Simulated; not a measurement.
**V_Al-H in Al2O3 (R-3c): charge-transition levels and formation energies**

Aim: at which Fermi levels does V_Al-H in Al2O3 (R-3c) change its charge? The model is a cell of 80 host atoms with 1 Al taken out and 1 H put in.

Main program and level: unnamed code; place-levels on PBEsol runs: charge-transition levels and formation energies with image-charge correction and potential alignment at the atomic sites; PAW set soft_1.

**Measured values to reproduce.**

For Al2O3, alpha (corundum) (high-purity reference sample), “Multi-petahertz electron interference in Cr:Al2O3 solid-state material” (2018, pmc:5906618) quotes earlier work: band gap (optical band gap of host from absorption) 8.7 eV [literature value quoted for a high-purity sample; optical absorption edge, temperature …].

### Step 1. The starting structure

The cell holds 80 atoms: 31 Al, 48 O and 1 H. Cell: a = 10.278 Å, b = 10.278 Å, c = 10.278 Å, α = 55.3°, β = 55.3°, γ = 55.3°. It derives from Al2O3 (space group R-3c). Nearest the centre at fractional (0.426, 0.426, 0.426): H80 at 0.87 Å, O48 at 1.86 Å, O19 at 1.86 Å, O25 at 1.86 Å, O46 at 1.97 Å, O24 at 1.97 Å, O17 at 1.97 Å, Al1 at 2.66 Å.

Screening for the image-charge correction: ε∞ = (3.29, 3.29, 3.26), ε0 = (9.66, 9.66, 11.75), from a response run on this crystal (DFPT, PBEsol) at that run's own cell.

The cell's shortest repeat is 9.5 Å.

### Step 2. What was run first

Levels follow from differences of total energies between charge states, each relaxed by itself.

Each atom starts 0.05 Å or so off its site in a random direction. Forces are taken at one point at (¼, ¼, ¼). The cell holds 2 electrons more than the neutral one, with a uniform background that keeps it neutral on the whole.

The sampling was tested on the host first: at the k-points planned (1x1x1 shifted 0.25 0.25 0.25) its energy lies 0.004 eV an atom from the dense-mesh value, under the bound of 0.02 eV set for this test; that bounds the host's error, not the defect's.

One state's input; the others differ in charge, spin, start and seed, and in occupations where the table says so.

The input, qm2.relax/input.yaml:

```yaml
crystal:
  lattice:
    - [4.77330533, 2.75586912, 8.67524507]
    - [-4.77330533, 2.75586912, 8.67524507]
    - [0.0, -5.51173823, 8.67524507]
  atoms:
    - { symbol: Al, position: [0.3239766, 0.3239766, 0.3239766] }
    - { symbol: Al, position: [0.0739766, 0.0739766, 0.0739766] }
[... 7 atom lines left out ...]
    - { symbol: Al, position: [0.3239766, 0.3239766, 0.8239766] }
[... 4 atom lines left out ...]
    - { symbol: O, position: [0.47208415, 0.125, 0.77791585] }
[... 1 atom line left out ...]
    - { symbol: O, position: [0.375, 0.22208415, 0.52791585] }
[... 1 atom line left out ...]
    - { symbol: O, position: [0.27791585, 0.47208415, 0.625] }
    - { symbol: Al, position: [0.3239766, 0.8239766, 0.3239766] }
[... 3 atom lines left out ...]
    - { symbol: O, position: [0.22208415, 0.52791585, 0.375] }
    - { symbol: O, position: [0.47208415, 0.625, 0.27791585] }
[... 2 atom lines left out ...]
    - { symbol: O, position: [0.125, 0.77791585, 0.47208415] }
[... 3 atom lines left out ...]
    - { symbol: Al, position: [0.0739766, 0.5739766, 0.5739766] }
[... 4 atom lines left out ...]
    - { symbol: O, position: [0.375, 0.72208415, 0.52791585] }
[... 2 atom lines left out ...]
    - { symbol: Al, position: [0.8239766, 0.3239766, 0.3239766] }
[... 5 atom lines left out ...]
    - { symbol: O, position: [0.52791585, 0.375, 0.22208415] }
[... 1 atom line left out ...]
    - { symbol: O, position: [0.625, 0.27791585, 0.47208415] }
    - { symbol: O, position: [0.77791585, 0.47208415, 0.125] }
[... 2 atom lines left out ...]
    - { symbol: Al, position: [0.5739766, 0.0739766, 0.5739766] }
[... 3 atom lines left out ...]
    - { symbol: O, position: [0.52791585, 0.375, 0.72208415] }
[... 5 atom lines left out ...]
    - { symbol: Al, position: [0.5739766, 0.5739766, 0.0739766] }
[... 1 atom line left out ...]
    - { symbol: O, position: [0.72208415, 0.52791585, 0.375] }
[... 15 atom lines left out ...]
    - { symbol: H, position: [0.518791, 0.357068, 0.447435] }
  host:
    repeats: [2, 2, 2]
    atoms:
      - { symbol: Al, position: [0.6479532, 0.6479532, 0.6479532] }
      - { symbol: Al, position: [0.8520468, 0.8520468, 0.8520468] }
      # ... 8 more atoms of the perfect host
total_charge: -2
basis:
  ecutwfc: 420
  xc_grid: 2
hamiltonian:
  xc: pbesol
  pseudopotentials: { kind: paw, paw: { folder: soft_1 }, xc_functional: pbe }
kpoints:
  mp_grid: { grid: [1, 1, 1], shift: [0.25, 0.25, 0.25] }
scf:
  occupations: { method: fixed }
  max_iter: 60
output:
  forces: true
  charged_corrections:
    epsilon: [3.29, 3.29, 3.26]
    static_epsilon: [9.66, 9.66, 11.75]
    defect_position: [0.426023, 0.426023, 0.426023]
relax:
  f_tol: 0.02
  max_steps: 80
  random_displacement: { amplitude: 0.05, seed: 6040 }
checkpoint:
  write: "../qm2.relax.run"
  compress: false
  write_wavefunctions: true
  write_every: 100000
```

Launch:

```bash
> dft run input.yaml --threads 4 --pin off --max-ram 7536MiB --backend cpu --events-out ev --progress --plain --runs-dir out
```

Defect states can disperse in a cell of this size, so the energy is taken again at a 2×2×2 shifted mesh, on the relaxed structure.

The run of this state that the levels use, under PBEsol:

The input, qm2.point/input.yaml:

```yaml
crystal:
  checkpoint: "../qm2.relax.run"
  host: checkpoint
total_charge: -2
basis:
  ecutwfc: 420
  xc_grid: 2
hamiltonian:
  xc: pbesol
  pseudopotentials: { kind: paw, paw: { folder: soft_1 }, xc_functional: pbe }
kpoints:
  mp_grid: { grid: [2, 2, 2], shift: [0.5, 0.5, 0.5] }
scf:
  occupations: { method: fermi_dirac, width: 0.01 }
  max_iter: 60
output:
  forces: true
  eigenvalues: true
  charged_corrections:
    epsilon: [3.29, 3.29, 3.26]
    static_epsilon: [9.66, 9.66, 11.75]
    defect_position: [0.426023, 0.426023, 0.426023]
  eigenstates: { localisation: true }
  populations: true
checkpoint:
  read: "../qm2.relax.run"
  write: "../qm2.point.run"
  compress: false
  write_wavefunctions: false
  write_every: 100000
```

Relaxations under PBEsol at one point at (¼, ¼, ¼); times on 4 threads of Intel Xeon Platinum 8259CL at 2.50GHz (Skylake/Cascade Lake), shared host:

```tsv
charge	moment (μB)	occupations	outcome	steps	largest displacement against the far atoms (Å)	time
−2	0	fixed	converged	8	0.40	67 s
−2	2	fixed	converged	7	0.40	2.8 min
−1	1	fixed	converged	8	0.38	2.5 min
0	0	fixed	converged	7	0.38	69 s
0	2	fixed	converged	11	0.39	3.9 min
+1	1	fixed	converged	11	0.39	3.8 min
```

Single points under PBEsol at a 2×2×2 shifted mesh; times on 4 threads of Intel Xeon Platinum 8259CL at 2.50GHz (Skylake/Cascade Lake), shared host:

```tsv
charge	moment (μB)	occupations	outcome	time
−2	0	fermi-dirac	converged	59 s
−2	2	fermi-dirac	converged	2.4 min
−1	1	fermi-dirac	converged	3.3 min
0	0	fermi-dirac	converged	85 s
0	2	fermi-dirac	converged	3.5 min
+1	1	fermi-dirac	converged	2.8 min
```

Distances (Å) from the ideal centre to the nearest atoms after relaxation with PBEsol:

```tsv
charge	moment (μB)	1.	2.	3.	4.	5.	6.
−2	0	H 1.02	O 1.87	O 1.96	O 1.97	O 2.11	O 2.12
−2	2	H 1.03	O 1.89	O 1.97	O 1.97	O 2.11	O 2.11
−1	1	H 1.03	O 1.89	O 1.97	O 1.98	O 2.11	O 2.11
0	0	H 1.03	O 1.88	O 1.98	O 1.99	O 2.10	O 2.12
0	2	H 1.03	O 1.88	O 1.97	O 1.98	O 2.11	O 2.12
+1	1	H 1.04	O 1.88	O 1.97	O 2.01	O 2.12	O 2.13
```

### Step 3. Levels against the band edges, PBEsol

A charged cell interacts with its images and the background, and its potential has another zero than the host's. place-levels removes the first by a point-charge model, screened by the static dielectric constant since the ions have relaxed around the charge, and the second by comparing potentials at atoms far from the defect.

The host is a run of the defect-free crystal in the same cutoffs, grids and k-points, so that basis and sampling errors cancel in part in the differences. The host is run in a cell of 10 atoms on a matching mesh. Its band edges are searched through the zone by a band path, so the gap is smaller than, or equal to, that on the mesh. Chemical potentials are energies per atom of Al (fcc) and H (H2 molecule), run with the same functional and cutoff.

The input, levels.point.yaml:

```yaml
host:
  run: host.point.run
states: [qm2.point.run, qm2_M2.point.run, qm1_M1.point.run, q0.point.run, q0_M2.point.run, qp1_M1.point.run]
geometry_from:
  qm2.point.run: qm2.relax.run
  qm2_M2.point.run: qm2_M2.relax.run
  qm1_M1.point.run: qm1_M1.relax.run
  q0.point.run: q0.relax.run
  q0_M2.point.run: q0_M2.relax.run
  qp1_M1.point.run: qp1_M1.relax.run
  host.point.run: host.relax.run
chemical_potentials:
  Al:
    energy: -524.554572
    dataset: <sha256 of the dataset>
  H:
    energy: -15.609228
    dataset: "<sha256 of the dataset>"
epsilon: [3.29, 3.29, 3.26]
static_epsilon: [9.66, 9.66, 11.75]
vertical:
  - { from: qm2.point.run, to: qm2.point_neutral.run }
  - { from: qm2_M2.point.run, to: qm2_M2.point_neutral.run }
  - { from: qm1_M1.point.run, to: qm1_M1.point_neutral.run }
  - { from: qp1_M1.point.run, to: qp1_M1.point_neutral.run }
```

Launch:

```bash
> dft place-levels levels.point.yaml -- --threads 4 --pin off --max-ram 7536MiB
```

Numbers of over 12 decimals in the logs are rounded to 6 here.

Output:

```text
[... repeated set-up lines and file paths are left out, and long positions are rounded to six places ...]
(+1/0) 0.014 eV beneath the valence edge, in the valence band
(0/-1) 0.558 eV above the valence edge, 5.480 eV under the conduction edge
(-1/-2) 1.167 eV above the valence edge, 4.872 eV under the conduction edge
formation energy of charge +1: +9.321 eV with the Fermi level at the valence edge
formation energy of charge 0: +9.307 eV with the Fermi level at the valence edge
formation energy of charge -1: +9.865 eV with the Fermi level at the valence edge
formation energy of charge -2: +11.032 eV with the Fermi level at the valence edge
vertical -2 to 0: no energy, since no alignment is typed
  the change from vertical[0].from (qm2.point.run) to vertical[0].to (qm2.point_neutral.run): by its potential at epsilon [3.29, 3.29, 3.26] it stands at 0.372 0.502 0.392, with an rms radius of about 3.9 Å (2.1 2.1 2.5 Å across the planes of the cell's [...]
vertical -2 to 0: no energy, since no alignment is typed
  the change from vertical[1].from (qm2_M2.point.run) to vertical[1].to (qm2_M2.point_neutral.run): by its potential at epsilon [3.29, 3.29, 3.26] it stands at 0.401 0.509 0.411, with an rms radius of about 5.1 Å (2.8 2.8 3.1 Å across the planes of the cell's [...]
vertical -1 to 0: no energy, since no alignment is typed
  the change from vertical[2].from (qm1_M1.point.run) to vertical[2].to (qm1_M1.point_neutral.run): by its potential at epsilon [3.29, 3.29, 3.26] it stands at 0.376 0.513 0.364, with an rms radius of about 4.1 Å (2.2 2.2 2.7 Å across the planes of the cell's [...]
vertical +1 to 0: no energy, since no alignment is typed
  the change from vertical[3].from (qp1_M1.point.run) to vertical[3].to (qp1_M1.point_neutral.run): by its potential at epsilon [3.29, 3.29, 3.26] it stands at 0.413 0.463 0.341, with an rms radius of about 3.4 Å (1.8 1.9 2.1 Å across the planes of the cell's [...]
  edges by pbesol, gap 6.038 eV; the host is sampled to repeats of 19.09 Å
  the defect's cells are sampled to repeats of 19.09 Å, like sampling
  charge +1: -43320.4020 eV with its correction of -0.105 eV, at epsilon [9.66, 9.66, 11.75], aligned at sites: -0.3335 eV, mean over 29 atomic sites at or beyond 4.77 Å from the defect at [0.4260, 0.4260, 0.4260], with +0.000000 for the charge's moments and [...]
  charge 0: +0.000 eV for its dipole among its images, +0.000 omitted
  states[4] (q0_M2.point.run): levels filled in part (TS 0.005 eV): its energy is of no whole electron's
  charge -1: -43304.8474 eV with its correction of +0.489 eV, at epsilon [9.66, 9.66, 11.75], aligned at sites: -0.2600 eV, mean over 29 atomic sites at or beyond 4.77 Å from the defect at [0.4260, 0.4260, 0.4260], with +0.000267 for the charge's moments and [...]
  states[2] (qm1_M1.point.run): levels filled in part (TS 0.005 eV): its energy is of no whole electron's
  charge -2: -43296.1755 eV with its correction of +1.382 eV, at epsilon [9.66, 9.66, 11.75], aligned at sites: -0.2333 eV, mean over 29 atomic sites at or beyond 4.77 Å from the defect at [0.4260, 0.4260, 0.4260], with +0.000000 for the charge's moments and [...]
  charge 0: states[3] (q0.point.run) stands 0.148 eV higher, with a moment of 0.00 μB against 2.00
  states[3] (q0.point.run): levels filled in part (TS 0.010 eV): its energy is of no whole electron's
  charge -2: states[1] (qm2_M2.point.run) stands 6.370 eV higher, with a moment of 2.00 μB against 0.00
  states[1] (qm2_M2.point.run): levels filled in part (TS 0.004 eV): its energy is of no whole electron's
  of states[5] (qp1_M1.point.run): it parts from the run at its places by a charge that spreads by about 2.1 Å along one vector (1.4 Å or more is wide), by its potential at epsilon [3.29, 3.29, 3.26], taken for that of held ions (one typed too small widens [...]
  of states[4] (q0_M2.point.run): its displacements don't fall off away from the defect: farther atoms stand 0.011 Å off the host's places. [...]
  of states[2] (qm1_M1.point.run): it parts from the run at its places by a charge that spreads by about 2.7 Å along one vector (1.4 Å or more is wide), by its potential at epsilon [3.29, 3.29, 3.26], taken for that of held ions (one typed too small widens [...]
  of states[0] (qm2.point.run): it parts from the run at its places by a charge that spreads by about 2.5 Å along one vector (1.4 Å or more is wide), by its potential at epsilon [3.29, 3.29, 3.26], taken for that of held ions (one typed too small widens it), [...]
  of states[3] (q0.point.run): its displacements don't fall off away from the defect: farther atoms stand 0.013 Å off the host's places. [...]
  of states[1] (qm2_M2.point.run): it parts from the run at its places by a charge that spreads by about 3.1 Å along one vector (1.4 Å or more is wide), by its potential at epsilon [3.29, 3.29, 3.26], taken for that of held ions (one typed too small widens [...]
  of vertical[0].from (qm2.point.run): its displacements don't fall off away from the defect: farther atoms stand 0.017 Å off the host's places. [...]
  vertical[0].to (qm2.point_neutral.run): levels filled in part (TS 0.017 eV): its energy is of no whole electron's
  of vertical[0].to (qm2.point_neutral.run): its displacements don't fall off away from the defect: farther atoms stand 0.017 Å off the host's places. [...]
  vertical[1].from (qm2_M2.point.run): levels filled in part (TS 0.004 eV): its energy is of no whole electron's
  of vertical[1].from (qm2_M2.point.run): its displacements don't fall off away from the defect: farther atoms stand 0.013 Å off the host's places. [...]
  vertical[1].to (qm2_M2.point_neutral.run): levels filled in part (TS 0.012 eV): its energy is of no whole electron's
  of vertical[1].to (qm2_M2.point_neutral.run): its displacements don't fall off away from the defect: farther atoms stand 0.013 Å off the host's places. [...]
  vertical[2].from (qm1_M1.point.run): levels filled in part (TS 0.005 eV): its energy is of no whole electron's
  of vertical[2].from (qm1_M1.point.run): its displacements don't fall off away from the defect: farther atoms stand 0.013 Å off the host's places. [...]
  vertical[2].to (qm1_M1.point_neutral.run): levels filled in part (TS 0.012 eV): its energy is of no whole electron's
  of vertical[2].to (qm1_M1.point_neutral.run): its displacements don't fall off away from the defect: farther atoms stand 0.013 Å off the host's places. [...]
  of vertical[3].from (qp1_M1.point.run): its displacements don't fall off away from the defect: farther atoms stand 0.013 Å off the host's places. [...]
  vertical[3].to (qp1_M1.point_neutral.run): levels filled in part (TS 0.011 eV): its energy is of no whole electron's
  of vertical[3].to (qp1_M1.point_neutral.run): its displacements don't fall off away from the defect: farther atoms stand 0.013 Å off the host's places. [...]
```

The job ended after 1.1 s (4 threads of Intel Xeon Platinum 8259CL at 2.50GHz (Skylake/Cascade Lake), shared host).

[end of part 1 of 2]

[Logs are printed without paths, hosts, clocks, repeated set-up lines and the standing remarks that a program may print on its own settings, such as how far it seeks lower states.]

[Hosts, paths, dates, database ids (printed as entryN), source tags and the programs' standing remarks are cut or masked in the printed files.]

[Where a table of states has a column of steps, it counts the stored structures, which are thinned; the runs took as many ionic steps or more.]

[A defect's name tells the site on which it was built; relaxed atoms can leave that site.]

[For some hosts the program warned that the k-mesh of the response run may be too coarse for force constants and the static dielectric constant; such warnings are not shown here.]
